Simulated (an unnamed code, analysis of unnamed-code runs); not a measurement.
# Core levels around Al_Si in SiO2 (P3_121)

Aim: core-level binding energies of the atoms next to Al_Si in SiO2 (P3_121), against far atoms. Model: a cell of 72 host atoms with 1 Si taken out and 1 Al put in, relaxed beforehand.

Program: the unnamed code. Level of theory: plane-wave PAW DFT, PBE; single point of a charged defect supercell with a full core hole on one atom; PAW set soft_1. Results are calculated unless marked as measured.

## 1. The structure

The cell holds 72 atoms: 23 Si, 48 O and 1 Al. Its edges and angles: a = 10.042 Å, b = 10.042 Å, c = 11.019 Å, α = 90.0°, β = 90.0°, γ = 120.0°. It derives from SiO2 (space group P3_121). Nearest the centre at fractional (0.262, 0.262, 0.500): Al10 at 0.08 Å, O4 at 1.70 Å, O16 at 1.70 Å, O14 at 1.79 Å, O9 at 1.79 Å, Si2 at 3.09 Å, Si12 at 3.09 Å, Si30 at 3.17 Å. The cell carries charge −1.

The cell's shortest repeat is 10.0 Å.

## 2. A core hole on one atom

The cell is charged (−1), so each hole is a run of its own, at one more unit of charge.

core.qm1.Si_a/input.yaml reads:

```yaml
crystal:
  lattice:
    - [10.04161212, 0.0, 0.0]
    - [-5.02080606, 8.69629119, 0.0]
    - [0.0, 0.0, 11.01850023]
  atoms:
    - { symbol: Si, position: [0.26438868404, 0.26394299556, -0.00010515272] }
    - { symbol: Si, position: [0.00422964809, 0.23635681299, 0.33121440714] }
    - { symbol: Si, position: [0.24105529107, 0.00363799304, 0.16891215918] }
    - { symbol: O, position: [0.13307645592, 0.20497470965, 0.38368172595] }
    - { symbol: O, position: [0.29517919155, 0.4226849296, 0.06436698866] }
    - { symbol: O, position: [0.07246716636, 0.36960729335, 0.22475654253] }
    - { symbol: O, position: [0.20984141902, 0.13022126198, 0.10259307776] }
    - { symbol: O, position: [0.37814331592, 0.08037173959, 0.26814563776] }
    - { symbol: O, position: [0.44239302095, 0.29667893588, 0.44023363449] }
    - { symbol: Al, position: [0.26978016441, 0.26937166177, 0.49994863334] }
    - { symbol: Si, position: [0.00402902608, 0.24061854488, 0.83096953281] }
    - { symbol: Si, position: [0.23682081621, 0.00378412742, 0.66861245167] }
    - { symbol: O, position: [0.13064132726, 0.20938472184, 0.8972153587] }
    - { symbol: O, position: [0.2969986356, 0.44194571475, 0.55966511116] }
    - { symbol: O, position: [0.08073383709, 0.37775778476, 0.73177377694] }
    - { symbol: O, position: [0.20543270818, 0.13265418341, 0.61620415153] }
    - { symbol: O, position: [0.3701283248, 0.07199973446, 0.77502704678] }
    - { symbol: O, position: [0.42311161284, 0.29470000102, 0.9354112024] }
    - { symbol: Si, position: [0.25995871535, 0.76239317167, 0.00089078914] }
    - { symbol: Si, position: [0.00096099467, 0.74000412012, 0.33347356676] }
    - { symbol: Si, position: [0.23503367055, 0.49792901895, 0.16688877205] }
    - { symbol: O, position: [0.12736072517, 0.70927657415, 0.39993521818] }
    - { symbol: O, position: [0.28912753362, 0.92040055255, 0.06445978774] }
    - { symbol: O, position: [0.08166429299, 0.87658572951, 0.23320301154] }
    - { symbol: O, position: [0.20811058237, 0.62870004038, 0.10307139888] }
    - { symbol: O, position: [0.36641840369, 0.57713225006, 0.27153270164] }
    - { symbol: O, position: [0.41790626995, 0.79282207363, 0.43835432803] }
    - { symbol: Si, position: [0.26105008073, 0.76732565198, 0.50387570382] }
    - { symbol: Si, position: [-0.00230871545, 0.73383643626, 0.8319381878] }
    - { symbol: Si, position: [0.23928693518, 0.50780875346, 0.6654620217] }
    - { symbol: O, position: [0.12324059537, 0.70270023373, 0.90029590109] }
    - { symbol: O, position: [0.2948144848, 0.9295044122, 0.56224684431] }
    - { symbol: O, position: [0.07925605684, 0.86508348391, 0.72922516942] }
    - { symbol: O, position: [0.20509058122, 0.64042031958, 0.61205536978] }
    - { symbol: O, position: [0.36915711519, 0.58436611382, 0.77331752878] }
    - { symbol: O, position: [0.4209918812, 0.79890353426, 0.93751100537] }
    - { symbol: Si, position: [0.76278968702, 0.2594496178, -0.00097992269] }
    - { symbol: Si, position: [0.50821594688, 0.23894509293, 0.33441941171] }
    - { symbol: Si, position: [0.73426071003, -0.00281096453, 0.16793667129] }
    - { symbol: O, position: [0.64086214639, 0.20476892636, 0.38777933583] }
    - { symbol: O, position: [0.79926125021, 0.4204715161, 0.06239182387] }
    - { symbol: O, position: [0.58471461599, 0.36878719089, 0.22654095931] }
    - { symbol: O, position: [0.70307196542, 0.12272446945, 0.09961191428] }
    - { symbol: O, position: [0.8655269707, 0.07876639535, 0.27063352601] }
    - { symbol: O, position: [0.92994191789, 0.29441976304, 0.43752186123] }
    - { symbol: Si, position: [0.76780035222, 0.26070530168, 0.49593069602] }
    - { symbol: Si, position: [0.49841175403, 0.23455667546, 0.83293577969] }
    - { symbol: Si, position: [0.74039907801, 0.00058205601, 0.66635383207] }
[... 6 lines left out ...]
    - { symbol: Si_a, position: [0.76076683596, 0.76034018438, -0.00010964966] }
    - { symbol: Si, position: [0.49461363552, 0.7357749015, 0.33541538969] }
    - { symbol: Si, position: [0.74226433694, 0.49837906331, 0.16460589945] }
[... 4 lines left out ...]
    - { symbol: O, position: [0.87741878661, 0.58182561695, 0.26591979249] }
    - { symbol: O, position: [0.91548603042, 0.78919424345, 0.43428926529] }
    - { symbol: Si, position: [0.7575299253, 0.75710555017, 0.49995383009] }
    - { symbol: Si, position: [0.49881218377, 0.74191461691, 0.8352124688] }
    - { symbol: Si, position: [0.73632335947, 0.49421937105, 0.66446201617] }
    - { symbol: O, position: [0.62475034798, 0.70806432545, 0.89963731694] }
    - { symbol: O, position: [0.78959248326, 0.91509273818, 0.56555310668] }
    - { symbol: O, position: [0.58217879636, 0.87705563792, 0.73387342118] }
    - { symbol: O, position: [0.7056110129, 0.62311106703, 0.6020027458] }
    - { symbol: O, position: [0.86861811846, 0.57401268937, 0.76909402394] }
    - { symbol: O, position: [0.91772490998, 0.79137653754, 0.93256122449] }
basis:
  ecutwfc: 420
  xc_grid: 2
hamiltonian:
  xc: pbe
  pseudopotentials: { kind: paw, core_hole: { Si_a: "2p" }, paw: { folder: soft_1 } }
kpoints:
  mp_grid: { grid: [1, 1, 1] }
magnetization:
  spin_polarized: true
  initial_magnetization: 0
  spin_locking: { lock_magnetization: hard }
scf:
  occupations: { method: fermi_dirac, width: 0.01 }
  max_iter: 60
output: {}
```

Command:

```sh
$ dft run input.yaml --threads 4 --pin off --max-ram 7536MiB --backend cpu --events-out ev --progress --plain --runs-dir out
```

Numbers of over 12 decimals in the logs are rounded to 6 here.

The log of the run:

```text
[... repeated set-up lines and file paths are left out, and long positions are rounded to six places ...]
Engine: dft, aarch64-unknown-linux-gnu
Pseudopotentials: kind: paw
Pseudopotential: Si, paw, valence charge 4, recommended cutoff 420 eV (normal), soft_1/Si.paw
Pseudopotential: O, paw, valence charge 6, recommended cutoff 420 eV (normal), soft_1/O.paw
Pseudopotential: Al, paw, valence charge 3, recommended cutoff 420 eV (normal), soft_1/Al.paw
Pseudopotential: Si_a, paw, valence charge 5, recommended cutoff 420 eV (normal), soft_1/Si.paw, 2p core hole on 1 atom (core spin parallel to the valence's): core energy change +131.694939 eV an atom, in the total energy; [...]
Several datasets of one element share the cell: Si, Si_a
Functional definition: PBE
  parameter kappa = 0.804
  parameter beta = 0.066725
  exchange = pbe_x(kappa = kappa, mu = beta*pi^2/3)
  correlation = pbe_c(beta = beta)
Crystal: 72 atoms, lattice volume = 962.188 Å³
Basis set: ecut = 420 eV, 18793 PW (Γ), exchange–correlation on 144×144×150 points (8 copies of the dense FFT grid, shifted against one another)
Bands: 264, of which v1, the nominal top of the filled ones, is band 192 counted from 1 (191 counted from 0)
Symmetry: 1 space group operations
Space group: P1 (ITA 1), of the structure as read, at distance tolerance 9.9e-5 Å
k-points: 1
Non-local potential: Si, projectors of the file, l = 0: 2, l = 1: 2, l = 2: 1
Non-local potential: O, projectors of the file, l = 0: 2, l = 1: 2, l = 2: 1
Non-local potential: Al, projectors of the file, l = 0: 2, l = 1: 2, l = 2: 1
Non-local potential: Si_a, projectors of the file, l = 0: 2, l = 1: 2, l = 2: 1
PAW form: soft (Blöchl's): semilocal exchange-correlation on the pseudo side does not see the compensation charge
PAW one-centre angular grid: Si, 110 points (default); XC on 64 Gauss nodes
PAW one-centre angular grid: O, 110 points (default); XC on 64 Gauss nodes
PAW one-centre angular grid: Al, 110 points (default); XC on 64 Gauss nodes
PAW one-centre angular grid: Si_a, 110 points (default); XC on its mesh's 2503 points in the sphere
Initial density: superposition of atomic densities (chi_scale 0.1, normalization cell, long waves kept (reshape's long-wave potential 0.06 eV rms))
Initial wavefunctions: pseudopotential atomic-orbital guess
Functional: x = pbe(κ = 0.804, μ = 0.219515), c = pbe(β = 0.066725)
SCF iter   1: F=—  HF=-42417.887814 eV  |F-HF|=—  |Δ(HF+E_count)|=         —  Δρ=6.39e-2 (↑6.39e-2 ↓6.39e-2)  dr2=1.46e2  dr2_m=4.68e-10  M=0.000 μB ∫|m|=0.000 μB  β_m=0.30  ethr=3.10e-3  ⟨swp⟩=6.0  Hψ=2356  notcnv=0  defer=62
preconditioner: auto → Resta (q_TF=auto, 2.341 Å⁻¹)  ε∞=2.7  [insulator: Δε(μ)=6.975 eV  Ē_g=17.753 eV  σ=0.010 eV  W_gap=1.00  n_scr=212 (ndim 8)  ℏωp=23.5 eV  f_vac=0.015  D(μ)=0.00/eV (n_scr^D=0)  ε∞_Penn≈2.7]
spin=Collinear: Resta preconditioning applied to the charge; magnetization (m = ρ↑ − ρ↓) channel mixes plain (no charge-response kernel on spin).
SCF iter   2: F=—  HF=-42384.122088 eV  |F-HF|=—  |Δ(HF+E_count)|=    3.38e1  Δρ=2.85e-2 (↑2.84e-2 ↓2.85e-2)  dr2=3.12e1  dr2_m=6.00e-4  M=0.000 μB ∫|m|=0.052 μB  β_m=0.41  ethr=3.10e-3  ⟨swp⟩=3.0  Hψ=1014  notcnv=0  defer=130
SCF iter   3: F=—  HF=-42377.455733 eV  |F-HF|=—  |Δ(HF+E_count)|=    6.67e0  Δρ=1.26e-2 (↑1.26e-2 ↓1.26e-2)  dr2=3.15e0  dr2_m=1.84e-4  M=0.000 μB ∫|m|=0.067 μB  β_m=0.69  ethr=3.10e-3  ⟨swp⟩=3.0  Hψ=958  notcnv=0  defer=134
SCF iter   4: F=—  HF=-42377.470795 eV  |F-HF|=—  |Δ(HF+E_count)|=   1.51e-2  Δρ=1.15e-3 (↑1.15e-3 ↓1.13e-3)  dr2=7.16e-2  dr2_m=6.05e-5  M=0.000 μB ∫|m|=0.073 μB  β_m=0.78  ethr=8.19e-4  ⟨swp⟩=4.0  Hψ=916  notcnv=0  defer=134
SCF iter   5: F=—  HF=-42377.506285 eV  |F-HF|=—  |Δ(HF+E_count)|=   3.55e-2  Δρ=5.89e-4 (↑5.69e-4 ↓5.89e-4)  dr2=9.57e-3  dr2_m=5.19e-6  M=0.000 μB ∫|m|=0.077 μB  β_m=0.82  ethr=1.87e-5  ⟨swp⟩=4.0  Hψ=756  notcnv=0  defer=134
SCF iter   6: F=—  HF=-42377.513031 eV  |F-HF|=—  |Δ(HF+E_count)|=   6.75e-3  Δρ=3.63e-4 (↑3.63e-4 ↓3.52e-4)  dr2=3.55e-3  dr2_m=4.69e-7  M=0.000 μB ∫|m|=0.079 μB  β_m=0.72  ethr=2.49e-6  ⟨swp⟩=3.0  Hψ=940  notcnv=0  defer=134
SCF iter   7: F=—  HF=-42377.513208 eV  |F-HF|=—  |Δ(HF+E_count)|=   1.77e-4  Δρ=4.46e-5 (↑4.46e-5 ↓4.44e-5)  dr2=6.57e-5  dr2_m=6.96e-8  M=0.000 μB ∫|m|=0.079 μB  β_m=0.83  ethr=9.23e-7  ⟨swp⟩=2.0  Hψ=788  notcnv=0  defer=134
SCF iter   8: F=—  HF=-42377.512742 eV  |F-HF|=—  |Δ(HF+E_count)|=   4.66e-4  Δρ=2.85e-5 (↑2.85e-5 ↓2.78e-5)  dr2=2.19e-5  dr2_m=6.22e-9  M=0.000 μB ∫|m|=0.079 μB  β_m=0.74  ethr=1.71e-8  ⟨swp⟩=2.0  Hψ=911  notcnv=0  defer=134
SCF iter   9: F=—  HF=-42377.512746 eV  |F-HF|=—  |Δ(HF+E_count)|=   4.33e-6  Δρ=7.91e-6 (↑7.58e-6 ↓7.91e-6)  dr2=1.79e-6  dr2_m=1.65e-9  M=0.000 μB ∫|m|=0.079 μB  β_m=0.74  ethr=5.70e-9  ⟨swp⟩=2.0  Hψ=778  notcnv=0  defer=134
SCF iter  10: F=-42377.512748 eV  HF=-42377.512748 eV  |F-HF|=2.08e-7  |Δ(HF+E_count)|=   1.86e-6  Δρ=1.55e-6 (↑1.52e-6 ↓1.55e-6)  dr2=9.22e-8  dr2_m=2.13e-10  M=0.000 μB ∫|m|=0.079 μB  ethr=2.60e-11  ⟨swp⟩=2.0  Hψ=1659  notcnv=0
SCF 1 converged in 10 iterations: F = -42377.512748 eV  dr2 = 9.22e-8
  greatest PAW one-centre occupation: 0.861 electrons in one spin orbital (limit 2), on the O atom at site 3 (counted from 0), in its partial waves of l = 0
SCF converged after 10 iterations
Stability checked in part: among states of this total moment the steps that led to this state did not find it unstable. No probe was made; neither looks for a lower state of another moment (fixed_total_moment; see scf.lower_state_search)
Magnetization: 0.0000 μB (192.0000 up, 192.0000 down)
Absolute magnetization: 0.0789 μB (∫|ρ↑−ρ↓|, with the PAW one-centre terms)
Spin contamination: 0.0005 ħ² per cell (⟨S²⟩ above its minimum at these occupations)
Per-site moments (μB) at R_I (Å): [(-6.257223286608823e-8, 0.671256), (-1.814063636247168e-6, 0.654204), (7.663697754062106e-8, 0.668140), [... 69 left out ...]
Free energy (F): -42377.512748 eV
Harris-Foulkes:  -42377.512748 eV  (|F-HF|=2.08e-7)
Internal energy: -42377.512748 eV  (E = F + TS)
E sigma→0 (E₀):  -42377.512748 eV
Fermi energy:    4.835546 (↑ 4.832083, ↓ 4.880756) eV
--- Per-component energies (eV) ---
  E_band       = -1840.142222
  E_kinetic    = 9305.157441
  E_local      = -24223.388729  (includes V_loc(G=0)·N_el)
  E_nonlocal   = 3027.681587
  E_hartree    = 8899.250638
  E_xc         = -4805.849078
  E_vxc        = -5562.355183  (∫ρ·V_xc dr)
  E_paw        = -20067.059379  (= ΣΔE_a)
  E_vpaw       = -2185.780043  (= ΣTr[D̂ρ^β])
  E_aug_tail   = 0.039953  (compensation charges beyond the density's cutoff)
  E_ewald      = -14645.040119
  E_core_change = 131.694939  (= ΣΔE_core)
  E_smearing   = -0.000000  (= −TS)
  E_closure    = 0.000000  (closes the sum)
  Σ components = -42377.512748   (vs F -42377.512748, Δ=0.00e0)
```

Wall time 14 s (4 threads of Arm Neoverse V1, shared host); peak memory 1.6 GiB.

Reading the cycles: dr2 is the Hartree energy of the density residual (eV), the measure of convergence; HF is the Harris–Foulkes estimate of the energy, which meets the free energy F at convergence.

## 3. The other atoms

The same input with the label on another atom. Differences of total energies between atoms of one element are shifts of the binding energy; the hole's own image term cancels, but its interaction with the images of the charged defect depends on where it sits, and is left in.

```csv
atom,shell,distance (Å),shift from the farthest atom (eV),time
O4,1s,1.70,-1.51,14 s
O14,1s,1.79,-1.49,16 s
O41,1s,6.81,+0.00,16 s
Si2,2p,3.09,-0.68,15 s
Si30,2p,3.17,-0.67,15 s
Si55,2p,7.45,+0.00,14 s
```

## 4. Results

- shift of O 1s on O4, 1.7 Å from the centre: -1.51 eV
- shift of O 1s on O14, 1.8 Å from the centre: -1.49 eV
- shift of Si 2p on Si2, 3.1 Å from the centre: -0.68 eV
- shift of Si 2p on Si30, 3.2 Å from the centre: -0.67 eV

What this shows: The largest shift is -1.51 eV, on O4: a lower binding energy, as for an atom that has gained charge or whose hole is screened by the defect's electrons. Total-energy differences hold the final-state screening. The far atom is only some ångströms off, so it stands for the bulk roughly; holes see their images. Keep in mind: sampling at the zone centre alone can move energies of charged and open-shell states by tenths of an eV or more in cells of this size; PBE makes the gap too small and tends to spread out bound carriers.

[Logs are printed without paths, hosts, clocks, repeated set-up lines and the standing remarks that a program may print on its own settings, such as how far it seeks lower states.]

[Hosts, paths, dates, database ids (printed as entryN), source tags and the programs' standing remarks are cut or masked in the printed files.]

[For some hosts the program warned that the k-mesh of the response run may be too coarse for force constants and the static dielectric constant; such warnings are not shown here.]
